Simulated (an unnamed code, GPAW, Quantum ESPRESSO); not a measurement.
# Ba2BiSb2: valence-band photoemission

What would valence photoemission of Ba2BiSb2 look like, and what sets its shape?

Program: unnamed code, Quantum ESPRESSO 7.5 and GPAW 26.7.0. Level of theory: DFT, PBE, plane-wave PAW, default files, scalar-relativistic, in the first sound run; inputs show where later runs differ. Results are calculated unless marked as measured.

Report form: the programs' logs are mostly left out.

## 1. The structure

It takes space group Immm (No. 71, orthorhombic). Conventional cell: a = 4.803 Å, b = 7.688 Å, c = 9.900 Å, α = 90.00°, β = 90.00°, γ = 90.00°. Nearest to Bi lie 4 Sb at 3.32 Å and 4 Ba at 3.67 Å. Nearest to Ba lie 6 Sb at 3.59 to 3.60 Å and 2 Bi at 3.67 Å. Sb has 1 Sb at 3.10 Å and 2 Bi at 3.32 Å and 6 Ba at 3.59 to 3.60 Å nearest. Farther neighbours are not listed.

## 2. Self-consistent run, DOS and bands

First the ground state, then the DOS by atom and shell, which the cross sections turn into spectra. The DOS is taken on a denser mesh than the density.

input.yaml reads:

```yaml
crystal:
  lattice:
    - [-2.4013, 3.8439, 4.95]
    - [2.4013, -3.8439, 4.95]
    - [2.4013, 3.8439, -4.95]
  atoms:
    - { symbol: Bi, position: [0.0, 0.0, 0.0] }
    - { symbol: Ba, position: [0.27979, 0.77979, 0.5] }
    - { symbol: Ba, position: [0.72021, 0.22021, 0.5] }
    - { symbol: Sb, position: [0.2984, 0.5, 0.7984] }
    - { symbol: Sb, position: [0.7016, 0.5, 0.2016] }
kpoints:
  mp_grid: { grid: [8, 8, 8] }
  band_path:
    path:
      - [[0.0, 0.0, 0.0], [0.5, 0.5, -0.5], [0.308833, 0.691167, -0.308833]]
      - [[-0.308833, 0.308833, 0.308833], [0.0, 0.0, 0.0], [0.400756, -0.400756, 0.400756]]
      - [[0.599244, 0.400756, -0.400756], [0.5, 0.5, -0.5]]
      - [[0.0, 0.0, 0.0], [0.0, 0.5, 0.0], [0.25, 0.25, 0.25], [0.5, 0.0, 0.0], [0.0, 0.0, 0.0]]
    npoints: 10
scf:
  occupations: { method: fermi_dirac, width: 0.05 }
  n_extra_bands: 14
hamiltonian:
  xc: pbe
  pseudopotentials: { kind: paw }
output:
  forces: true
  stress: true
  dos:
    projected: true
    de: 0.05
    e_range: [-36, 12]
    nscf_kmesh: { grid: [14, 14, 14] }
  fatbands: true
  write_density: true
  write_potential: true
  elf: true
  volumetric_format: npy
```

Started as:

```bash
$ dft run input.yaml --threads 4 --pin off --max-ram 8192MiB --backend cpu --events-out ev --progress --plain --runs-dir out
```

Wall time 78 s (4 threads of Arm Neoverse V2, shared host); peak memory 2 GiB.

Numbers from this step:

| Property | Result |
| --- | --- |
| free energy | -37268.8832 eV |
| energy at zero smearing | -37268.8738 eV |
| smearing term TS | 0.01884 eV |
| Fermi energy | 9.171 eV |
| symmetry operations | 8 |
| pressure | 0.9488 GPa |
| zero of energy | Fermi level |
| share of occupied states in no projected shell | 0.0125 of the occupied states in the window |
| DOS at the Fermi level | 2.313 states/eV/cell |

The electronic bands at the labelled points (eV, zero at the Fermi level; # counts the bands kept):

| point | #6 | #7 | #8 | #9 | #10 | #11 | #12 | #13 |
| --- | --- | --- | --- | --- | --- | --- | --- | --- |
| Γ | -1.76 | -1.50 | -0.74 | -0.74 | -0.64 | 0.37 | 1.15 | 2.48 |
| halfway | -2.14 | -0.97 | -0.96 | -0.53 | -0.50 | 0.44 | 1.24 | 1.71 |
| X | -2.11 | -1.17 | -0.41 | -0.15 | 0.00 | 0.28 | 1.10 | 1.24 |
| halfway | -1.79 | -1.31 | -1.19 | -0.32 | 0.43 | 0.55 | 1.59 | 1.91 |
| F2 | -2.27 | -1.59 | -1.23 | -1.12 | 1.06 | 1.64 | 2.05 | 2.18 |
| jump to Σ0 | -2.27 | -1.59 | -1.23 | -1.12 | 1.06 | 1.64 | 2.05 | 2.18 |
| halfway | -1.77 | -1.61 | -1.33 | -1.02 | 0.64 | 1.42 | 1.69 | 2.72 |
| Γ | -1.76 | -1.50 | -0.74 | -0.74 | -0.64 | 0.37 | 1.15 | 2.48 |
| halfway | -2.36 | -1.48 | -1.19 | -0.23 | 0.21 | 0.75 | 1.41 | 1.65 |
| Y0 | -2.07 | -1.25 | -0.86 | -0.42 | 0.33 | 0.82 | 1.14 | 1.49 |
| jump to U0 | -2.07 | -1.25 | -0.86 | -0.42 | 0.33 | 0.82 | 1.14 | 1.49 |
| halfway | -2.10 | -1.19 | -0.50 | -0.43 | 0.30 | 0.38 | 1.15 | 1.28 |
| X | -2.11 | -1.17 | -0.41 | -0.15 | 0.00 | 0.28 | 1.10 | 1.24 |
| jump to Γ | -1.76 | -1.50 | -0.74 | -0.74 | -0.64 | 0.37 | 1.15 | 2.48 |
| halfway | -2.08 | -1.55 | -1.21 | -1.00 | 0.60 | 1.09 | 1.62 | 2.38 |
| R | -2.15 | -1.48 | -1.37 | -1.23 | 1.18 | 1.67 | 2.23 | 2.56 |
| halfway | -1.63 | -1.57 | -1.43 | -1.00 | -0.42 | 1.45 | 1.64 | 2.84 |
| W | -2.08 | -1.68 | -1.33 | -1.15 | -0.70 | 0.61 | 1.21 | 3.26 |
| halfway | -2.40 | -1.75 | -1.46 | -0.64 | -0.02 | 1.29 | 1.75 | 2.06 |
| S | -2.15 | -2.06 | -1.37 | -0.14 | 0.33 | 0.92 | 1.54 | 1.83 |
| halfway | -1.98 | -1.81 | -0.96 | -0.53 | 0.00 | 0.81 | 1.22 | 1.75 |
| Γ | -1.76 | -1.50 | -0.74 | -0.74 | -0.64 | 0.37 | 1.15 | 2.48 |

Of the projections kept (Bi s, Bi p, Ba s, Ba p, Sb s, Sb p, not projected), the largest for each band there; the rest of the weight can lie on other orbitals:

| point | #6 | #7 | #8 | #9 | #10 | #11 | #12 | #13 |
| --- | --- | --- | --- | --- | --- | --- | --- | --- |
| Γ | Sb p 0.57 | Bi p 0.62 | Sb p 0.87 | Sb p 0.91 | Bi p 0.66 | not projected 0.62 | Bi p 0.56 | not projected 0.82 |
| X | Sb p 0.54 | Sb p 0.89 | Bi p 0.59 | Sb p 0.96 | Bi p 0.44 | Bi p 0.66 | not projected 0.98 | Sb p 0.41 |
| F2 | Sb p 0.50 | Sb p 0.75 | Sb p 0.88 | Bi p 0.59 | Sb p 0.71 | Bi p 0.40 | not projected 0.99 | not projected 0.62 |
| Σ0 | Sb p 0.50 | Sb p 0.75 | Sb p 0.88 | Bi p 0.59 | Sb p 0.71 | Bi p 0.40 | not projected 0.99 | not projected 0.62 |
| Γ | Sb p 0.57 | Bi p 0.62 | Sb p 0.87 | Sb p 0.91 | Bi p 0.66 | not projected 0.62 | Bi p 0.56 | not projected 0.82 |
| Y0 | Sb p 0.50 | Sb p 0.84 | Sb p 0.79 | Bi p 0.36 | Bi p 0.59 | Sb p 0.56 | not projected 0.36 | not projected 0.81 |

The DOS has structure finer than the step of the table below, so its rows give means over 1 eV, whole bins alone (the curve runs from -29.9 to 4.97 eV). Peaks (eV: height): total -28.4: 80, -27.8: 40, -22.6: 40, -22.4: 60; Sb 5p -3.1: 2.82, -1.5: 5.42, -1.1: 4.69; Bi 6p -3.1: 1.55, -2.1: 1.04, -1.5: 2.02, 1.0: 0.951; Sb 5s -9.1: 4.72, -7.9: 4.35; Bi 6s -10.6: 3.10, -10.4: 3.45.

* holds the states left over by the projection beside any projected weight of its own. DOS against E, zero at the Fermi level; means over each step; 7 of 12 lines; values in states/eV/cell:

| E (eV) | total | Sb 5p | Bi 6p | Sb 5s | Bi 6s | Ba 5d* | Ba 6s |
| --- | --- | --- | --- | --- | --- | --- | --- |
| -29 | 1.000 | 2.1e-4 | 1.8e-4 | 5.1e-5 | 3.4e-5 | 0 | 2.4e-5 |
| -28 | 23.0 | 0.0606 | 0.0240 | 0.00202 | 7.1e-4 | 0 | 0.0319 |
| -27 | 0 | 0 | 0 | 0 | 0 | 0 | 0 |
| -26 | 0 | 0 | 0 | 0 | 0 | 0 | 0 |
| -25 | 0 | 0 | 0 | 0 | 0 | 0 | 0 |
| -24 | 0 | 0 | 0 | 0 | 0 | 0 | 0 |
| -23 | 4.75 | 0.00250 | 1.8e-5 | 8.0e-4 | 1.6e-5 | 0 | 2.9e-4 |
| -22 | 5.25 | 9.5e-4 | 1.6e-5 | 2.6e-4 | 7.8e-5 | 0 | 6.4e-4 |
| -21 | 0 | 0 | 0 | 0 | 0 | 0 | 0 |
| -20 | 0 | 0 | 0 | 0 | 0 | 0 | 0 |
| -19 | 0 | 0 | 0 | 0 | 0 | 0 | 0 |
| -18 | 0 | 0 | 0 | 0 | 0 | 0 | 0 |
| -17 | 0 | 0 | 0 | 0 | 0 | 0 | 0 |
| -16 | 0 | 0 | 0 | 0 | 0 | 0 | 0 |
| -15 | 0 | 0 | 0 | 0 | 0 | 0 | 0 |
| -14 | 0.218 | 0.00395 | 0.00184 | 0.0126 | 0.00843 | 0 | 0.00175 |
| -13 | 11.8 | 0.190 | 0.0703 | 0.0966 | 0.0660 | 0 | 0.0678 |
| -12 | 0 | 0 | 0 | 0 | 0 | 0 | 0 |
| -11 | 1.25 | 0.0498 | 0.00265 | 0.134 | 0.850 | 0.00191 | 0.107 |
| -10 | 0.751 | 0.0413 | 0.00143 | 0.0282 | 0.626 | 0.00186 | 0.0160 |
| -9 | 2.00 | 0.0902 | 0.0741 | 1.48 | 0.121 | 0.00755 | 0.124 |
| -8 | 1.75 | 0.0633 | 0.107 | 1.42 | 0.0877 | 0.0110 | 0.0290 |
| -7 | 0.254 | 0.00435 | 0.00553 | 0.197 | 0.0398 | 0.00183 | 0.00249 |
| -6 | 0 | 0 | 0 | 0 | 0 | 0 | 0 |
| -5 | 0 | 0 | 0 | 0 | 0 | 0 | 0 |
| -4 | 0.648 | 0.380 | 0.195 | 0.01000 | 0.00243 | 0.00964 | 0.0411 |
| -3 | 2.83 | 1.59 | 0.846 | 0.0599 | 0.0176 | 0.0584 | 0.219 |
| -2 | 3.93 | 2.37 | 0.949 | 0.0852 | 0.0382 | 0.163 | 0.245 |
| -1 | 4.41 | 2.78 | 1.02 | 0.0479 | 0.0446 | 0.377 | 0.0684 |
| 0 | 2.04 | 1.01 | 0.548 | 0.0827 | 0.0226 | 0.339 | 0.0242 |
| 1 | 2.36 | 0.640 | 0.629 | 0.0728 | 0.00971 | 0.882 | 0.121 |
| 2 | 4.12 | 0.661 | 0.494 | 0.102 | 0.0189 | 2.49 | 0.342 |
| 3 | 5.23 | 0.462 | 0.310 | 0.0483 | 0.0161 | 3.96 | 0.429 |
| 4 | 6.03 | 0.400 | 0.193 | 0.0432 | 0.00900 | 4.90 | 0.478 |

Simulated valence spectra by photon energy, shown to 13 eV, since a deeper line would dwarf them at some energies; the 100 % can be that line's tail at the edge; this run's widths, added to any smearing of the DOS itself: Gaussian 0.35 eV, Lorentzian 0.2 eV plus 0.05 an eV of depth. Intensity against binding energy, zero at the Fermi level; values in % of the maximum within 13 eV:

| binding energy (eV) | 21.2 eV | 100 eV | 1486.7 eV | 5950 eV | 9251.7 eV |
| --- | --- | --- | --- | --- | --- |
| -1.0 | 2.01 | 3.00 | 1.08 | 0.942 | 0.964 |
| -0.5 | 4.33 | 3.83 | 1.69 | 1.58 | 1.65 |
| 0.0 | 26.2 | 10.9 | 7.09 | 7.34 | 7.90 |
| 0.5 | 49.8 | 17.5 | 12.9 | 13.3 | 14.2 |
| 1.0 | 76.0 | 25.1 | 20.2 | 20.5 | 21.5 |
| 1.5 | 96.6 | 32.6 | 25.7 | 27.1 | 28.7 |
| 2.0 | 61.2 | 23.8 | 17.2 | 18.5 | 19.8 |
| 2.5 | 48.9 | 20.7 | 13.9 | 15.4 | 16.7 |
| 3.0 | 48.3 | 20.1 | 13.5 | 15.1 | 16.4 |
| 3.5 | 34.5 | 15.2 | 9.79 | 10.9 | 11.8 |
| 4.0 | 13.0 | 8.32 | 4.43 | 4.68 | 5.02 |
| 4.5 | 3.95 | 5.64 | 2.21 | 2.16 | 2.30 |
| 5.0 | 2.02 | 5.41 | 1.85 | 1.76 | 1.88 |
| 5.5 | 1.38 | 5.76 | 1.89 | 1.82 | 1.97 |
| 6.0 | 1.11 | 6.54 | 2.13 | 2.15 | 2.38 |
| 6.5 | 1.09 | 8.25 | 2.74 | 2.98 | 3.43 |
| 7.0 | 1.56 | 13.8 | 4.75 | 5.87 | 7.08 |
| 7.5 | 3.37 | 29.4 | 10.4 | 14.0 | 17.4 |
| 8.0 | 4.83 | 40.8 | 14.5 | 19.7 | 24.4 |
| 8.5 | 3.65 | 31.1 | 11.2 | 14.9 | 18.4 |
| 9.0 | 4.67 | 41.5 | 15.2 | 20.5 | 25.3 |
| 9.5 | 3.17 | 25.7 | 9.93 | 12.9 | 15.8 |
| 10.0 | 4.19 | 18.8 | 8.97 | 12.1 | 15.0 |
| 10.5 | 7.93 | 23.8 | 13.3 | 19.4 | 24.8 |
| 11.0 | 4.59 | 20.6 | 11.6 | 14.9 | 18.0 |
| 11.5 | - | 19.0 | 11.8 | 12.5 | 13.5 |
| 12.0 | - | 25.4 | 19.0 | 19.1 | 19.5 |
| 12.5 | - | 49.1 | 44.7 | 44.5 | 44.6 |

Maxima picked by a test of local sharpness, so broad peaks and shoulders can be missing; peaks within 0.45 eV of a curve's cut are left out. Valence peaks, by row:

| photon energy (eV) | binding energy (eV) | height (% of the maximum within 13 eV) | main shell | its share (%) |
| --- | --- | --- | --- | --- |
| 21.2 | 10.55 | 7.999 | Bi 6s | 77.3 |
| 21.2 | 9 | 4.692 | Bi 6p | 37.12 |
| 21.2 | 7.95 | 4.903 | Bi 6p | 50.02 |
| 21.2 | 3.05 | 48.6 | Sb 5p | 54.19 |
| 21.2 | 1.4 | 100 | Sb 5p | 57.13 |
| 100 | 28.35 | 1502 | Sb 4d | 95.72 |
| 100 | 22.5 | 1183 | Bi 5d | 97.47 |
| 100 | 13.15 | 112.4 | Ba 5p | 87.05 |
| 100 | 10.6 | 24.04 | Bi 6s | 32.28 |
| 100 | 9 | 41.78 | Sb 5s | 76.39 |
| 100 | 7.95 | 41.54 | Sb 5s | 80.41 |
| 100 | 1.4 | 33.32 | Sb 5p | 47.54 |
| 1487 | 28.3 | 332.7 | Sb 4d | 93.22 |
| 1487 | 22.5 | 182.7 | Bi 5d | 96.17 |
| 1487 | 13.15 | 113.1 | Ba 5p | 96.43 |
| 1487 | 10.6 | 13.59 | Bi 6s | 47.06 |
| 1487 | 9 | 15.25 | Sb 5s | 70.85 |
| 1487 | 7.9 | 14.73 | Sb 5s | 76.84 |
| 1487 | 1.4 | 26.45 | Sb 5p | 68.19 |
| 5950 | 28.2 | 107.6 | Sb 4d | 67.92 |
| 5950 | 22.5 | 155 | Bi 5d | 98.29 |
| 5950 | 13.15 | 113.2 | Ba 5p | 96.44 |
| 5950 | 10.55 | 19.66 | Bi 6s | 62.95 |
| 5950 | 9 | 20.59 | Sb 5s | 75.1 |
| 5950 | 7.9 | 20.1 | Sb 5s | 80.6 |
| 5950 | 3.05 | 15.11 | Sb 5p | 48.57 |
| 5950 | 1.4 | 27.77 | Sb 5p | 57.33 |
| 9252 | 28.1 | 88.38 | Ba 5s | 50.1 |
| 9252 | 22.5 | 130.9 | Bi 5d | 98.23 |
| 9252 | 13.15 | 113.2 | Ba 5p | 96.01 |
| 9252 | 10.55 | 25.09 | Bi 6s | 68.74 |
| 9252 | 9 | 25.49 | Sb 5s | 76.65 |
| 9252 | 7.9 | 24.97 | Sb 5s | 81.97 |
| 9252 | 3 | 16.38 | Sb 5p | 42.38 |
| 9252 | 1.4 | 29.39 | Sb 5p | 51.35 |

Sums over each group's atoms; left-over states aren't shared out by site. Site centres, by row:

| group | element | shell | occupied states | centre of occupied part (eV) | centre up to the window's top (eV) |
| --- | --- | --- | --- | --- | --- |
| Bi1 | Bi | 6s | 1.915 | -9.832 | -9.424 |
| Bi1 | Bi | 6p | 3.645 | -2.637 | -1.052 |
| Bi1 | Bi | 5d | 9.998 | -22.49 | -22.49 |
| Ba2 | Ba | 5s | 3.886 | -27.85 | -27.85 |
| Ba2 | Ba | 6s | 0.9649 | -6.112 | -0.3518 |
| Ba2 | Ba | 5p | 11.47 | -13.17 | -13.17 |
| Ba2 | Ba | 6p | 0.4827 | -6.38 | -5.83 |
| Sb4 | Sb | 5s | 3.616 | -8.209 | -7.37 |
| Sb4 | Sb | 5p | 8.209 | -2.511 | -1.338 |
| Sb4 | Sb | 4d | 20 | -28.34 | -28.34 |

ELF in the bc plane of the conventional cell at fractional x = 0.000, with atoms of Bi and Ba and Sb within 0.2 Å of it. It is the smooth field of the valence electrons, not physical close to the nuclei.

Values, 13 rows by 16 columns, each cell a mean:
```
0.24 0.39 0.38 0.22 0.12 0.08 0.07 0.11 0.12 0.08 0.07 0.10 0.17 0.33 0.42 0.27
0.58 0.57 0.43 0.18 0.06 0.17 0.53 0.73 0.75 0.64 0.28 0.06 0.12 0.34 0.54 0.58
0.45 0.36 0.22 0.08 0.07 0.49 0.83 0.37 0.22 0.75 0.69 0.14 0.05 0.16 0.31 0.43
0.09 0.16 0.30 0.32 0.16 0.33 0.76 0.67 0.57 0.78 0.51 0.16 0.27 0.33 0.20 0.10
0.23 0.49 0.67 0.70 0.59 0.31 0.22 0.36 0.40 0.27 0.25 0.50 0.68 0.70 0.58 0.30
0.40 0.43 0.31 0.24 0.35 0.46 0.32 0.12 0.09 0.23 0.44 0.40 0.26 0.27 0.40 0.43
0.42 0.33 0.09 0.01 0.15 0.37 0.37 0.18 0.15 0.31 0.40 0.24 0.03 0.04 0.26 0.40
0.38 0.48 0.41 0.36 0.44 0.48 0.27 0.10 0.08 0.19 0.43 0.48 0.37 0.38 0.47 0.42
0.18 0.42 0.66 0.70 0.52 0.25 0.33 0.53 0.56 0.40 0.22 0.41 0.67 0.69 0.52 0.24
0.11 0.13 0.21 0.21 0.11 0.41 0.80 0.52 0.41 0.78 0.60 0.14 0.17 0.23 0.16 0.11
0.56 0.46 0.27 0.10 0.06 0.44 0.82 0.51 0.37 0.77 0.64 0.13 0.06 0.21 0.41 0.54
0.52 0.53 0.43 0.20 0.07 0.10 0.38 0.61 0.64 0.49 0.19 0.06 0.14 0.35 0.51 0.53
0.20 0.36 0.37 0.22 0.13 0.09 0.06 0.05 0.06 0.06 0.08 0.11 0.17 0.32 0.40 0.21
```
Columns run along b (7.7 Å), rows up along c (9.9 Å), edges of the conventional cell, whose origin can differ from the input's. Atoms in or near the plane, at fractional coordinates: Bi at (0.00, 0.00), Ba at (0.50, 0.78), Ba at (0.50, 0.22), Sb at (0.80, 0.50), Sb at (0.20, 0.50).

Valence density in the bc plane of the conventional cell at fractional x = 0.000, with atoms of Bi and Ba and Sb within 0.2 Å of it. It is the smooth field of the valence electrons, not physical close to the nuclei.

Ten steps, logarithmic in the rise over the least value, from '_' (0 e/Å³) to '@' (18 e/Å³), each cell a mean:
```
##**==..__________________________..--++##
++==::..____________________________::==++
::::..__________..::--::::..________....::
....__________..--======--::____________..
______________::====----==--..____________
______________::====::--==--..____________
______________..--========::______________
______________....------::..______________
____..........____......____..........____
__..::::--::::..____________..::----::....
..::--**##**--..__________..::==####==::..
..::++%%@@%%==::..________..--**@@@@**--..
..::==##@@##==::..________..--**%%%%**--..
....--==++==::..__________..::--++++--::..
__....::::::....____________..::::::....__
______......____....::....____......______
______________..::--====--..______________
______________::--========::..____________
______________::====::--==--..____________
______________::--==--====--..____________
....__________..::--====--..__________....
----....________....::::..__________..::--
**++--..__________________________..::==**
%%##==::__________________________..--**##
```
Columns run along b (7.7 Å), rows up along c (9.9 Å), edges of the conventional cell, whose origin can differ from the input's. Atoms in or near the plane, at fractional coordinates: Bi at (0.00, 0.00), Ba at (0.50, 0.78), Ba at (0.50, 0.22), Sb at (0.80, 0.50), Sb at (0.20, 0.50).

Electrostatic potential energy in the bc plane of the conventional cell at fractional x = 0.000, with atoms of Bi and Ba and Sb within 0.2 Å of it. With pseudopotentials it is smooth inside the atoms' cores, unlike the true potential.

Ten even steps from '_' (-37 eV) to '@' (12 eV), each cell a mean:
```
____--%%@@@@@@@@@@@@@@@@@@@@@@@@@@%%**____
..--**%%@@@@@@@@@@%%%%%%@@@@@@@@@@@@%%==..
##%%@@@@@@@@@@@@%%**++**##%%@@@@@@@@@@%%##
@@@@@@@@@@@@@@%%++::..::==##%%@@@@@@@@@@@@
@@@@@@@@@@@@@@##--..____::++%%@@@@@@@@@@@@
@@@@@@@@@@@@%%##--______..++%%@@@@@@@@@@@@
@@@@@@@@@@@@@@%%++::....--**%%@@@@@@@@@@@@
@@@@@@@@@@@@@@@@##**==++##%%@@@@@@@@@@@@@@
@@@@@@@@@@@@@@@@@@%%%%%%@@@@@@@@@@@@@@@@@@
@@@@%%******%%@@@@@@@@@@@@@@%%##****##%%@@
@@%%++==--==++%%@@@@@@@@@@@@**==----==**@@
@@##======--==##@@@@@@@@@@%%++--====--++%%
@@##==--==--==##@@@@@@@@@@%%++--======**%%
@@%%**======**%%@@@@@@@@@@@@##++====++##@@
@@@@@@%%##%%%%@@@@@@@@@@@@@@@@%%####%%@@@@
@@@@@@@@@@@@@@@@%%%%####%%@@@@@@@@@@@@@@@@
@@@@@@@@@@@@@@%%**==----++%%@@@@@@@@@@@@@@
@@@@@@@@@@@@@@##==..__..::**%%@@@@@@@@@@@@
@@@@@@@@@@@@%%**--______..++%%@@@@@@@@@@@@
@@@@@@@@@@@@@@##==..____::**%%@@@@@@@@@@@@
@@@@@@@@@@@@@@%%**==----++##@@@@@@@@@@@@@@
++**%%@@@@@@@@@@%%######%%@@@@@@@@@@@@##++
__..++%%@@@@@@@@@@@@@@@@@@@@@@@@@@@@##::__
____--##@@@@@@@@@@@@@@@@@@@@@@@@@@%%++____
```
Columns run along b (7.7 Å; values clipped at the 3rd and 97th percentile), rows up along c (9.9 Å), edges of the conventional cell, whose origin can differ from the input's. Atoms in or near the plane, at fractional coordinates: Bi at (0.00, 0.00), Ba at (0.50, 0.78), Ba at (0.50, 0.22), Sb at (0.80, 0.50), Sb at (0.20, 0.50).

The spectra weight each projected shell by its atomic cross section (Dirac–Hartree–Slater) and angular factor, for linear light with the analyser at 30° from the polarisation. Broadening, on top of any smearing of the DOS itself: a Gaussian of 0.35 eV and a Lorentzian of 0.2 eV plus 0.05 times the binding energy (full widths), Fermi edge at 20 K. Curves are cut 10 eV under the photon energy, above any shell that the free atom's threshold puts out of reach, or at the lower edge of the window: 11.2 eV at 21.2 eV, 29.9 eV at 100 eV, 29.9 eV at 1486.7 eV, 29.9 eV at 5950 eV and 29.9 eV at 9251.7 eV. A star in tables and legends marks shells that hold the states left over by the projection (1.2 % of the filled ones), a stand-in for orbitals that the files don't project on. Dipole terms alone, which is rough above 3 keV; no background, satellites or final-state effects.

How the area divides among the shells (%):

| shell | 21.2 eV | 100 eV | 1486.7 eV | 5950 eV | 9251.7 eV |
| --- | --- | --- | --- | --- | --- |
| Bi 6s | 4.2 | 0.2 | 0.8 | 2.5 | 3.8 |
| Bi 6p | 33.9 | 0.4 | 0.9 | 2.7 | 3.7 |
| Bi 5d | 0.0 | 37.6 | 25.2 | 35.9 | 33.1 |
| Ba 5s | 0.0 | 2.4 | 4.2 | 10.1 | 14.2 |
| Ba 5p | 0.0 | 2.3 | 11.3 | 18.5 | 20.1 |
| Sb 5s | 0.1 | 1.4 | 2.0 | 4.8 | 6.6 |
| Sb 5p | 52.3 | 0.6 | 2.9 | 4.3 | 4.4 |
| Sb 4d | 0.0 | 55.0 | 52.3 | 20.8 | 13.6 |
| Ba 5d* | 9.1 | 0.0 | 0.2 | 0.1 | 0.1 |

At the Fermi level the DOS is 2.31 states/eV a cell.

(Continued in part 2 of 2.)

[Logs are printed without paths, hosts, clocks, repeated set-up lines and the standing remarks that a program may print on its own settings, such as how far it seeks lower states.]

[Hosts, paths, dates, database ids (printed as entryN), source tags and the programs' standing remarks are cut or masked in the printed files.]

[Maps of the electrostatic potential energy from the unnamed code leave out the sawtooth potential of an applied field or a dipole correction, so their vacuum need not be flat; work functions include it.]

[Peak lists hold at most the 14 tallest peaks of each spectrum; further lines can be left out.]
